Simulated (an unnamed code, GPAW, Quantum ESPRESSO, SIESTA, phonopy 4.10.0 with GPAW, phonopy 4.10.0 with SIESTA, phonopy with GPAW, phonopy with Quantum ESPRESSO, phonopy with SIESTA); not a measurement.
# Sn (Fd-3m): phonons from several programs, part 2 of 3

Aim: the phonons of Sn (Fd-3m) from the forces of several programs and bases.

Quantum ESPRESSO 7.5; DFT LDA, plane waves, GBRV ultrasoft pseudopotentials (first level; the others are named where they enter).

So far, highest frequency (cm⁻¹): step 5 (force constants by phonopy, Quantum ESPRESSO LDA (own cell)) 193.

The database entry behind the starting cell differs from later determinations by our own check (about 0.3 % short, nanocrystals), so it need not match the best structure at ambient conditions.

## (8) From forces to phonons, GPAW LDA (own cell)

Level of this step: DFT LDA, scalar-relativistic, plane waves, GPAW PAW setups (phonopy 4.10.0 with GPAW).

Contents of phonons.py:

```python
import numpy as np
import phonopy

ph = phonopy.load('phonopy_disp.yaml', produce_fc=False, is_nac=False)
f = np.load('forces.npy')
ph.forces = f - f.mean(axis=1, keepdims=True)
ph.produce_force_constants()
ph.symmetrize_force_constants()
ph.run_mesh([2, 2, 2], is_gamma_center=True)
for q, w, x in zip(ph.mesh.qpoints, ph.mesh.weights, ph.mesh.frequencies):
    print('q', np.round(q, 4), 'weight', w, 'THz', np.round(x, 3))
ph.run_mesh([15, 15, 15], is_gamma_center=True)
ph.run_thermal_properties(temperatures=[100, 300], cutoff_frequency=0.05)
for t, F, S, C in zip(*ph.thermal_properties.thermal_properties):
    print(f'T {t:.0f} K  F {F:.3f} kJ/mol  S {S:.3f} J/K/mol  Cv {C:.3f} J/K/mol')
```

Launch:

```sh
$ python phonons.py
```

The log of the run:

```text
q [0. 0. 0.] weight 1 THz [-0.     0.     0.     5.556  5.556  5.556]
q [-0.5  0.   0. ] weight 4 THz [0.967 0.967 3.939 4.756 5.583 5.583]
q [-0.5 -0.5  0. ] weight 3 THz [1.125 1.125 4.532 4.532 5.427 5.427]
T 100 K  F 2.522 kJ/mol  S 39.391 J/K/mol  Cv 37.596 J/K/mol
T 300 K  F -10.916 kJ/mol  S 88.040 J/K/mol  Cv 48.144 J/K/mol
```

Numbers from this step:

```yaml
mean_frequency: 121.6 cm⁻¹
debye_temperature_second_moment: 254 K
highest_optical_zone_centre_mode_no_lo_to_term: 185.3 cm⁻¹
lowest_optical_zone_centre_mode: 185.3 cm⁻¹
lowest_mode_on_the_q_mesh_acoustic_ones_at_the_zone_centre_apart: 32.24 cm⁻¹
zero_point_energy_per_atom: 22.62 meV
heat_capacity_at_300_k: 24.08 J/(mol atoms K)
vibrational_entropy_at_300_k: 44.04 J/(mol atoms K)
```

No LO-TO term; unit eigenvectors of the mass-weighted matrix. Modes at Γ:

| mode | frequency (cm⁻¹) | symmetry |
| --- | --- | --- |
| 1 | 0.0 | T1u |
| 2 | 0.0 | T1u |
| 3 | 0.0 | T1u |
| 4 | 185.3 | T2g |
| 5 | 185.3 | T2g |
| 6 | 185.3 | T2g |

Frequencies (cm⁻¹) at each irreducible wavevector; negative means imaginary. Frequencies by wavevector:

| q (fractions) | star | mode 1 | mode 2 | mode 3 | mode 4 | mode 5 | mode 6 |
| --- | --- | --- | --- | --- | --- | --- | --- |
| 0 0 0 | 1 | 0 | 0 | 0 | 185.3 | 185.3 | 185.3 |
| -0.5 0 0 | 4 | 32.24 | 32.24 | 131.4 | 158.7 | 186.2 | 186.2 |
| -0.5 -0.5 0 | 3 | 37.53 | 37.53 | 151.2 | 151.2 | 181 | 181 |

Phonopy, no LO-TO term. Phonon branches along the path, in cm⁻¹:

| point | branch 1 | branch 2 | branch 3 | branch 4 | branch 5 | branch 6 |
| --- | --- | --- | --- | --- | --- | --- |
| Γ | 0 | 0 | 0 | 185 | 185 | 185 |
| halfway | 26 | 26 | 86 | 181 | 184 | 184 |
| X | 38 | 38 | 151 | 151 | 181 | 181 |
| halfway | 38 | 50 | 147 | 150 | 182 | 182 |
| U | 37 | 68 | 138 | 149 | 183 | 184 |
| jump to K | 37 | 68 | 138 | 149 | 183 | 184 |
| halfway | 27 | 43 | 86 | 177 | 186 | 186 |
| Γ | 0 | 0 | 0 | 185 | 185 | 185 |
| halfway | 22 | 22 | 77 | 180 | 186 | 186 |
| L | 32 | 32 | 131 | 159 | 186 | 186 |
| halfway | 38 | 61 | 128 | 155 | 185 | 186 |
| W | 59 | 59 | 142 | 142 | 184 | 184 |
| halfway | 49 | 49 | 147 | 147 | 183 | 183 |
| X | 38 | 38 | 151 | 151 | 181 | 181 |

The phonon branches as a text plot (rows in cm⁻¹):

```
    182 |********************************************************
    175 |        **            **            **
    167 |          *          *                **
    159 |           *       **                   *****
    151 |            *******                          ****    ***
    144 |           *   *                                 ****
    136 |          *     *                              **
    128 |                 ***                    *******
    120 |         *                             *
    112 |        *           *                 *
    105 |                     *
     97 |       *              *              *
     89 |      *                *            *
     81 |
     74 |     *           ***    *          *
     66 |                *   *             *           ***
     58 |    *          *     *   *                  **   ***
     50 |              *       *          *             **   *
     43 |   *         *         *  *                *  *      **
     35 |        **************  *  *    *      *******         *
     27 |  *   **              ** *     *    ***
     19 |    **                  *** **   ***
     12 | ***                      **   **
      4 |**                          ***
         Γ           X  U|K            Γ         L        W     X
```

Harmonic thermodynamic functions per atom, summed by phonopy over a mesh off the zone centre; melting is ignored. Thermodynamic functions:

| T (K) | F_vib (meV/atom) | S (J/mol-atom/K) | C_V (J/mol-atom/K) |
| --- | --- | --- | --- |
| 0 | 22.62 | 0 | 0 |
| 50 | 20.64 | 9.245 | 11.22 |
| 100 | 13.06 | 19.71 | 18.8 |
| 200 | -15.64 | 34.46 | 23.07 |
| 300 | -56.62 | 44.04 | 24.08 |
| 400 | -106 | 51.02 | 24.45 |
| 500 | -161.9 | 56.5 | 24.62 |
| 600 | -222.8 | 61 | 24.72 |
| 700 | -288.1 | 64.81 | 24.78 |
| 800 | -357 | 68.13 | 24.82 |
| 900 | -429.2 | 71.05 | 24.84 |
| 1000 | -504.2 | 73.67 | 24.86 |

The highest mode goes from 193 cm⁻¹ in the first level to 186 cm⁻¹, in a cell 2.0 % larger, which alone would push it that way.

## (9) Side by side: Quantum ESPRESSO LDA GBRV ultrasoft 40 (own cell) and GPAW LDA 600 (own cell)

Modes are matched by rank at each shared wavevector, so modes of unlike symmetry can be paired where their order differs.

Worked out from the results:

```yaml
root_mean_square_difference: 5.68 cm⁻¹
largest_difference: 7.44 cm⁻¹
root_mean_square_difference_on_the_path: 5.2 cm⁻¹
largest_difference_on_the_path: 7.6 cm⁻¹
```

The 12 of 15 modes that differ most. Frequencies side by side:

| q (reciprocal lattice) | mode | Quantum ESPRESSO LDA GBRV ultrasoft 40 (own cell) (cm⁻¹) | GPAW LDA 600 (own cell) (cm⁻¹) |
| --- | --- | --- | --- |
| 0 0 0 | 4 | 191.7 | 185.3 |
| 0 0 0 | 5 | 191.7 | 185.3 |
| 0 0 0 | 6 | 191.7 | 185.3 |
| -0.5 0 0 | 4 | 165.8 | 158.7 |
| -0.5 0 0 | 5 | 193 | 186.2 |
| -0.5 0 0 | 6 | 193 | 186.2 |
| -0.5 -0.5 0 | 1 | 32.85 | 37.53 |
| -0.5 -0.5 0 | 2 | 32.85 | 37.53 |
| -0.5 -0.5 0 | 3 | 156 | 151.2 |
| -0.5 -0.5 0 | 4 | 156 | 151.2 |
| -0.5 -0.5 0 | 5 | 188.5 | 181 |
| -0.5 -0.5 0 | 6 | 188.5 | 181 |

Lines: Quantum ESPRESSO LDA GBRV ultrasoft 40 (own cell). Phonon branches along the path, in cm⁻¹:

| point | branch 1 | branch 2 | branch 3 | branch 4 | branch 5 | branch 6 |
| --- | --- | --- | --- | --- | --- | --- |
| Γ | 0 | 0 | 0 | 192 | 192 | 192 |
| halfway | 22 | 22 | 89 | 187 | 191 | 191 |
| X | 33 | 33 | 156 | 156 | 188 | 188 |
| halfway | 33 | 47 | 152 | 155 | 189 | 190 |
| U | 33 | 66 | 142 | 154 | 190 | 192 |
| K | 33 | 66 | 142 | 154 | 190 | 192 |
| halfway | 25 | 42 | 88 | 183 | 192 | 193 |
| Γ | 0 | 0 | 0 | 192 | 192 | 192 |
| halfway | 21 | 21 | 79 | 186 | 192 | 192 |
| L | 30 | 30 | 133 | 166 | 193 | 193 |
| halfway | 35 | 60 | 131 | 161 | 192 | 193 |
| W | 57 | 57 | 146 | 146 | 191 | 191 |
| halfway | 46 | 46 | 151 | 151 | 190 | 190 |
| X | 33 | 33 | 156 | 156 | 188 | 188 |

The same for GPAW LDA 600 (own cell):

| point | branch 1 | branch 2 | branch 3 | branch 4 | branch 5 | branch 6 |
| --- | --- | --- | --- | --- | --- | --- |
| Γ | 0 | 0 | 0 | 185 | 185 | 185 |
| X | 38 | 38 | 151 | 151 | 181 | 181 |
| U | 37 | 68 | 138 | 149 | 183 | 184 |
| K | 37 | 68 | 138 | 149 | 183 | 184 |
| Γ | 0 | 0 | 0 | 185 | 185 | 185 |
| L | 32 | 32 | 131 | 159 | 186 | 186 |
| W | 59 | 59 | 142 | 142 | 184 | 184 |
| X | 38 | 38 | 151 | 151 | 181 | 181 |

The first set of phonon branches as a text plot (rows in cm⁻¹):

```
    189 |********************************************************
    181 |       **             **            **
    173 |         **          *                **
    165 |           *        *                   ******
    157 |            ********                          **      **
    149 |           *  **                                ******
    141 |          *     *                               *
    133 |                 **                     ********
    125 |         *         *                   *
    117 |        *           *                 *
    109 |                     *
    101 |       *              *              *
     93 |      *                             *
     85 |                       *
     76 |     *                  *          *
     68 |                 ****             *           **
     60 |    *           *    *   *                   *  ***
     52 |               *      *          *          *   *  **
     44 |   *          *        *  *                *  **     *
     36 |           ********     *       *         * **        **
     28 |  *    ****        *****   *         *******
     20 |     **                 *** **    ***
     12 | ****                     **   ***
      4 |**                          ****
         Γ           X   K             Γ         L        W     X
```

Differences on the mesh leave out the acoustic modes at Γ and count each listed wavevector once.

The largest difference on the solved modes is 7.4 cm⁻¹, 3.9 % of the first level's highest frequency, between 188 and 181 cm⁻¹ as paired by rank.

## (10) The level's own cell, SIESTA LDA DZP

A level has its own equilibrium cell, which is sought here; levels that aren't relaxed below take the first one's cell. Strictly confined atomic orbitals (DZP) keep the basis small; forces then carry an error of the basis and a ripple from the real-space grid.

This step: DFT LDA, numerical atomic orbitals (DZP), PseudoDojo norm-conserving pseudopotentials converted to PSML (SIESTA 5.4.2).

Contents of relax.py:

```python
import os
import numpy as np
from ase.io import read, write
from ase.units import Rydberg
from ase.calculators.siesta import Siesta
from ase.calculators.siesta.parameters import Species
from ase.constraints import FixSymmetry
from ase.optimize import BFGS
from ase.filters import FrechetCellFilter

def calculator(label):
    return Siesta(label='siesta', directory=label, command='mpirun -n 4 siesta < PREFIX.fdf > PREFIX.out', xc='PW92', basis_set='DZP',
                  energy_shift=0.005 * Rydberg, mesh_cutoff=800 * Rydberg, spin='non-polarized', pseudo_path=os.path.abspath('pseudo'), symlink_pseudos=True,
                  species=[Species(symbol=e, basis_set='DZP', pseudopotential=e + '.psml') for e in ['Sn']],
                  fdf_arguments={'kgrid.MonkhorstPack': ['12 0 0 0.0', '0 12 0 0.0', '0 0 12 0.0'], 'SCF.DM.Tolerance': 1e-6, 'MaxSCFIterations': 200, 'SCF.MustConverge': True,
                                 'ElectronicTemperature': '0.1 eV', 'SCF.Mixer.Weight': 0.2, 'SCF.Mixer.History': 8, 'Diag.ParallelOverK': True,
                                 'Grid.CellSampling': ['0.5 0.5 0.0', '0.5 0.0 0.5', '0.0 0.5 0.5']})

atoms = read('POSCAR')
atoms.set_constraint(FixSymmetry(atoms, symprec=1e-3))
atoms.calc = calculator('relax')
opt = BFGS(FrechetCellFilter(atoms), trajectory='relax.traj')
if not opt.run(fmax=0.002, steps=80):
    raise RuntimeError('relaxation not converged')
print('cell', atoms.cell.cellpar().round(4), 'volume per atom', round(atoms.get_volume() / len(atoms), 4))
```

Contents of POSCAR:

```
Sn
 1.0000000000000000
     0.0000000000000000    3.2087302999999996    3.2087303000000005
     3.2087302999999996    0.0000000000000000    3.2087303000000000
     3.2087302999999996    3.2087302999999991    0.0000000000000000
 Sn 
   2
Direct
  0.0000000000000000  0.0000000000000000  0.0000000000000000
  0.2500000000000000  0.2500000000000000  0.2500000000000000
```

Launch:

```sh
$ python relax.py
```

The log of the run:

```text
[clock times left out]
Step          Energy          fmax
BFGS:    0    -4275.334113        0.318425
BFGS:    1    -4275.337969        0.247930
BFGS:    2    -4275.344043        0.009250
BFGS:    3    -4275.344052        0.000354
cell [ 4.5861  4.5861  4.5861 60.     60.     60.    ] volume per atom 34.1027
```

Relaxation path:

| step | energy less that of the first step (eV) | largest force (eV/Å) | volume (Å³) |
| --- | --- | --- | --- |
| 1 | 0.0000 | 0.0001 | 66.07 |
| 2 | -0.0039 | 0.0002 | 66.53 |
| 3 | -0.0099 | 0.0002 | 68.14 |
| 4 | -0.0099 | 0.0002 | 68.21 |

| conventional cell, symmetrised | before | after | change |
| --- | --- | --- | --- |
| a (Å) | 6.417 | 6.486 | +1.1 % |
| b (Å) | 6.417 | 6.486 | +1.1 % |
| c (Å) | 6.417 | 6.486 | +1.1 % |
| volume (Å³/atom) | 33.04 | 34.10 | +3.2 % |

Final coordinates:

```
Sn
1.0
     0.00000    3.24287    3.24287
     3.24287    0.00000    3.24287
     3.24287    3.24287    0.00000
Sn
2
Direct
  0.00000 0.00000 0.00000
  0.25000 0.25000 0.25000
```

Worked out from the results:

| Property | Result |
| --- | --- |
| volume per atom | 34.10 Å³ |

Its volume is 3.2 % above that of the first level.

## (11) Displaced cells, SIESTA LDA DZP (own cell)

Contents of forces.py:

```python
import os
import numpy as np
from ase.io import read, write
from ase.units import Rydberg
from ase.calculators.siesta import Siesta
from ase.calculators.siesta.parameters import Species
from glob import glob

def calculator(label):
    return Siesta(label='siesta', directory=label, command='mpirun -n 4 siesta < PREFIX.fdf > PREFIX.out', xc='PW92', basis_set='DZP',
                  energy_shift=0.005 * Rydberg, mesh_cutoff=800 * Rydberg, spin='non-polarized', pseudo_path=os.path.abspath('pseudo'), symlink_pseudos=True,
                  species=[Species(symbol=e, basis_set='DZP', pseudopotential=e + '.psml') for e in ['Sn']],
                  fdf_arguments={'kgrid.MonkhorstPack': ['5 0 0 0.0', '0 5 0 0.0', '0 0 5 0.0'], 'SCF.DM.Tolerance': 1e-6, 'MaxSCFIterations': 200, 'SCF.MustConverge': True,
                                 'ElectronicTemperature': '0.1 eV', 'SCF.Mixer.Weight': 0.2, 'SCF.Mixer.History': 8, 'Diag.ParallelOverK': True,
                                 'Grid.CellSampling': ['0.5 0.5 0.0', '0.5 0.0 0.5', '0.0 0.5 0.5']})

forces = []
for name in sorted(glob('POSCAR-*')):
    atoms = read(name, format='vasp')
    atoms.calc = calculator(name.replace('POSCAR', 'disp'))
    forces.append(atoms.get_forces())
    print(name, 'energy', round(atoms.get_potential_energy(), 6), 'eV  largest force', round(float(abs(forces[-1]).max()), 5), 'eV/A', flush=True)
np.save('forces.npy', np.array(forces))
```

Contents of POSCAR:

```
Sn
 1.0000000000000000
     0.0000000000000000    3.2428711000000008    3.2428711000000021
     3.2428711000000008    0.0000000000000000    3.2428711000000012
     3.2428711000000008    3.2428711000000008    0.0000000000000000
 Sn 
   2
Direct
  0.0000000000000000  0.0000000000000000  0.0000000000000000
  0.2500000000000000  0.2500000000000000  0.2500000000000000
```

Contents of displace.py:

```python
import phonopy
from phonopy.interface.calculator import read_crystal_structure, write_supercells_with_displacements

cell, info = read_crystal_structure('POSCAR', interface_mode='vasp')
ph = phonopy.Phonopy(cell, supercell_matrix=[2, 2, 2], primitive_matrix='P')
ph.generate_displacements(distance=0.02)
write_supercells_with_displacements('vasp', ph.supercell, ph.supercells_with_displacements)
ph.save('phonopy_disp.yaml')
print(len(ph.supercells_with_displacements), 'displaced supercells of', len(ph.supercell), 'atoms')
```

Launch:

```sh
$ python displace.py
$ python forces.py
```

The log of the run:

```text
POSCAR-001 energy -34202.686895 eV  largest force 0.11897 eV/A
```

Worked out from the results:

* net force left over, by displaced cell: 2.40e-4 eV/Å

The largest force component is 0.12 eV/Å.

## (12) From forces to phonons, SIESTA LDA DZP (own cell)

phonons.py is that of step 8.

Launch:

```sh
$ python phonons.py
```

The log of the run:

```text
q [0. 0. 0.] weight 1 THz [-0.   -0.   -0.    5.61  5.61  5.61]
q [-0.5  0.   0. ] weight 4 THz [0.984 0.984 3.963 4.809 5.688 5.688]
q [-0.5 -0.5  0. ] weight 3 THz [1.051 1.051 4.564 4.564 5.528 5.528]
T 100 K  F 2.562 kJ/mol  S 39.346 J/K/mol  Cv 37.370 J/K/mol
T 300 K  F -10.848 kJ/mol  S 87.860 J/K/mol  Cv 48.099 J/K/mol
```

Numbers from this step:

```yaml
mean_frequency: 122.9 cm⁻¹
debye_temperature_second_moment: 258 K
logarithmic_mean_frequency: 99.2 cm⁻¹
highest_optical_zone_centre_mode_no_lo_to_term: 187.1 cm⁻¹
lowest_optical_zone_centre_mode: 187.1 cm⁻¹
lowest_mode_on_the_q_mesh_acoustic_ones_at_the_zone_centre_apart: 32.81 cm⁻¹
zero_point_energy_per_atom: 22.85 meV
heat_capacity_at_300_k: 24.05 J/(mol atoms K)
vibrational_entropy_at_300_k: 43.95 J/(mol atoms K)
```

No LO-TO term; unit eigenvectors of the mass-weighted matrix. Modes at Γ:

| mode | frequency (cm⁻¹) | symmetry |
| --- | --- | --- |
| 1 | 0.0 | T1u |
| 2 | 0.0 | T1u |
| 3 | 0.0 | T1u |
| 4 | 187.1 | T2g |
| 5 | 187.1 | T2g |
| 6 | 187.1 | T2g |

(Part 2 of 3 ends here.)

[Host names and launcher messages were left out of these logs when they were recorded.]

[Logs are printed without paths, hosts, clocks, repeated set-up lines and the standing remarks that a program may print on its own settings, such as how far it seeks lower states.]

[Hosts, paths, dates, database ids (printed as entryN), source tags and the programs' standing remarks are cut or masked in the printed files.]
